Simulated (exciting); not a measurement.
# Core excitons at the Ag L₃ edge of AgBr, part 2 of 2

Aim: the Ag L₃ absorption edge of AgBr with the electron–hole interaction treated explicitly, and what each term of the kernel does.

exciting sodium; X-ray absorption, core-level Bethe-Salpeter equation, exchange and statically screened direct term, Tamm-Dancoff, all-electron LAPW+lo PBE.

So far. Step 6 (Exchange alone): Maxima (height): 7.0 eV (0.65), 16.2 eV (0.93) and 18.3 eV (0.96). The spectrum is that of the independent-particle run within 1 %. Step 7 (Direct term alone): Maxima (height): 6.0 eV (0.89) and 14.0 eV (1.00). The spectrum is that of the singlet run within 1 %.

The database entry behind the starting cell differs from later determinations by our own check (about 0.6 % short of the room-temperature cell), so it need not match the best structure at ambient conditions.

## (8) Local-field cutoff

Changed against the first singlet run: cutoff of the screened term (bohr⁻¹) from 3 to 1.5 and cutoff of the exchange term (bohr⁻¹) from 2 to 1.5.

Input file input.xml:

```
<input>
  <title>AgBr</title>
  <structure speciespath="." autormt="false" epslat="1.0e-5">
    <crystal>
      <basevect>0.0000000000 5.4237974356 5.4237974356</basevect>
      <basevect>5.4237974356 0.0000000000 5.4237974356</basevect>
      <basevect>5.4237974356 5.4237974356 0.0000000000</basevect>
    </crystal>
    <species speciesfile="Ag.xml" rmt="2.300">
      <atom coord="0.0000000000 0.0000000000 0.0000000000"/>
    </species>
    <species speciesfile="Br.xml" rmt="2.300">
      <atom coord="0.5000000000 0.5000000000 0.5000000000"/>
    </species>
  </structure>
  <groundstate do="skip" xctype="GGA_PBE" ngridk="4 4 4" rgkmax="7" gmaxvr="14" nempty="8" swidth="0.001" maxscl="100" epsengy="1e-5"/>
  <xs xstype="BSE" ngridk="4 4 4" ngridq="4 4 4" vkloff="0.097 0.273 0.493" rgkmax="7" nempty="23" gqmax="1.5" lmaxapwwf="5" lmaxemat="3" broad="0.04410" tevout="true">
    <energywindow intv="120.226 121.843" points="439"/>
    <screening screentype="full" nempty="41"/>
    <BSE xas="true" xasspecies="1" xasatom="1" xasedge="L3" bsetype="singlet" nstlxas="1 19"/>
    <qpointset>
      <qpoint>0 0 0</qpoint>
    </qpointset>
    <plan>
      <doonly task="xsgeneigvec"/>
      <doonly task="screen"/>
      <doonly task="scrcoulint"/>
      <doonly task="exccoulint"/>
    </plan>
  </xs>
</input>
```

Input file input.xml for the last start (plan only):

```
  <plan>
    <doonly task="bse"/>
  </plan>
```

The run is started by

```sh
$ OMP_NUM_THREADS=1 mpirun -n 2 exciting
$ OMP_NUM_THREADS=2 exciting
```

Numbers of over 12 decimals in the logs are rounded to 6 here.

The program printed:

```text
| EXCITING SODIUM started for task xsgeneigvec ( 301)                          =
One-shot GS runs for BSE calculations
One-shot GS runs for k+qmt/2 grids
Info(xsgeneigvec): Generating eigenvectors for Q-point      1
Info(xsgeneigvec): Generation of eigenvectors finished
| EXCITING SODIUM started for task screen ( 430)                               =
Info(screenlauncher): Calculating screening for unshifted q-grid.
Info(screenlauncher): Number of q points:       8
Info(screenlauncher): lowest (partially)  unoccupied state:     19
[...]
Info(setup_bse_block): Setting up RR part of hamiltonian
Info(setup_bse_block): Singlet spin state
Info(bse): Diagonalizing RR Hamiltonian (TDA)
Info(bse): Invoking Lapack routine ZHEEVR
      4864 eigen solutions found in the interval:
         i1=       1 i2=    4864
Info(bse): Writing excition energies and oscillator strengths to text file.
Info(makespectrum_dist): Making spectrum using formula for coupling with time reversed AR basis.
Info(makespectrum_dist): Using formalism for vanishing momentum transfer.
Info(writederived): Writing quantities derived from the macroscopic dielectric function.
Info(bselauncher): Spectrum finished for iqmt=  1
Info(bselauncher): All done for BSE type singlet
```

Wall time 6 min (2 MPI ranks of Arm Neoverse V1, shared host).

Wall time by task: xsgeneigvec 4.8 s, screen 35 s, scrcoulint 83 s, exccoulint 2.3 min, bse 97 s.

These settings are cheaper. Against the singlet run the r.m.s. difference is 5 %. The highest maximum lies at 14.2 eV (1.00), against 14.0 eV (1.00). The first bright state moves from 0.24 to 0.00 eV. The kernels miss the short-range part of the Coulomb interaction, its components above their cutoff.

```
E (eV)  first run  this run
  -6.0       0.03      0.03
  -5.0       0.04      0.04
  -4.0       0.04      0.04
  -3.0       0.05      0.06
  -2.0       0.07      0.08
  -1.0       0.11      0.13
   0.0       0.18      0.20
   1.0       0.25      0.23
   2.0       0.32      0.29
   3.0       0.38      0.34
   4.0       0.45      0.40
   5.0       0.69      0.60
   6.0       0.89      0.82
   7.0       0.74      0.72
   8.0       0.64      0.62
   9.0       0.70      0.67
  10.0       0.80      0.78
  11.0       0.86      0.84
  12.0       0.89      0.88
  13.0       0.95      0.93
  14.0       1.00      1.00
  15.0       0.96      0.98
  16.0       0.90      0.93
  17.0       0.87      0.90
  18.0       0.85      0.89
  19.0       0.78      0.81
  20.0       0.75      0.77
  21.0       0.72      0.75
  22.0       0.73      0.76
```

## (9) From independent particles to the full kernel

```
      level  curve passes 0.15 (eV)  highest maximum (eV)  its height
         IP                     1.3                  18.3        0.96
        RPA                     1.3                  18.3        0.96
direct only                    -0.3                  14.0        1.00
    singlet                    -0.3                  14.0        1.00
```

```
E (eV)    IP   RPA  direct only  singlet
  -6.0  0.02  0.02         0.03     0.03
  -5.0  0.03  0.03         0.04     0.04
  -4.0  0.03  0.03         0.04     0.04
  -3.0  0.04  0.04         0.05     0.05
  -2.0  0.04  0.04         0.07     0.07
  -1.0  0.06  0.06         0.11     0.11
   0.0  0.08  0.08         0.18     0.18
   1.0  0.13  0.13         0.25     0.25
   2.0  0.21  0.21         0.32     0.32
   3.0  0.28  0.28         0.38     0.38
   4.0  0.30  0.30         0.45     0.45
   5.0  0.35  0.35         0.69     0.69
   6.0  0.50  0.50         0.89     0.89
   7.0  0.65  0.65         0.74     0.74
   8.0  0.56  0.56         0.64     0.64
   9.0  0.52  0.52         0.70     0.70
  10.0  0.59  0.59         0.80     0.80
  11.0  0.69  0.69         0.86     0.86
  12.0  0.74  0.74         0.89     0.89
  13.0  0.75  0.75         0.95     0.95
  14.0  0.81  0.81         1.00     1.00
  15.0  0.89  0.89         0.96     0.96
  16.0  0.93  0.93         0.90     0.90
  17.0  0.92  0.92         0.87     0.87
  18.0  0.95  0.95         0.85     0.85
  19.0  0.93  0.93         0.78     0.78
  20.0  0.88  0.88         0.75     0.75
  21.0  0.85  0.85         0.72     0.72
  22.0  0.84  0.84         0.73     0.73
```

## (10) Results

```json
{
  "absorber and edge": "Ag L₃, atom 1",
  "surroundings": "6 Br at 2.87 Å (octahedral, site symmetry m-3m)",
  "first bright state": "0.24 eV from the Kohn–Sham onset, on this mesh",
  "highest maximum": "14.0 eV",
  "cost of the BSE run": "15 min on 2 MPI ranks of Arm Neoverse V1, shared host; the last task ran on as many threads"
}
```

In words: Is a core exciton bound? Undecided on this mesh: the first bright state (over 5 % of the brightest) lies at 0.24 eV from the Kohn–Sham onset and at -0.47 eV from the lowest bare transition of its own mesh. Exchange alone changes the independent-particle spectrum by 0.0 % r.m.s. Leaving exchange out of the full kernel changes the spectrum by 0.0 % r.m.s. A mesh of 64 points doesn't converge binding energies, and fine structure above the first lines is partly noise of the mesh. The kernel cutoff is low for a compact core orbital, so the effect of exchange is a lower bound. The zero comes from the unshifted 4×4×4 ground-state mesh; it is exact only where the band minimum lies on that mesh. The conduction states carry no spin here, so the exchange coupling to the spinor core hole is only partly held. This core level is treated alone, with no coupling to its spin–orbit partner. The Kohn–Sham onset, 3284 eV, is no photon energy (tabulated edge of the element: 3351 eV): the scale needs a rigid shift. No quasiparticle correction widens the gap or stretches the bands. Vibrations and energy-dependent lifetimes are left out. The structure is a published determination, not relaxed.

[Banner, clock and machine lines of the logs are left out without a mark of their own.]

[Logs are printed without paths, hosts, clocks, repeated set-up lines and the standing remarks that a program may print on its own settings, such as how far it seeks lower states.]

[Hosts, paths, dates, database ids (printed as entryN), source tags and the programs' standing remarks are cut or masked in the printed files.]
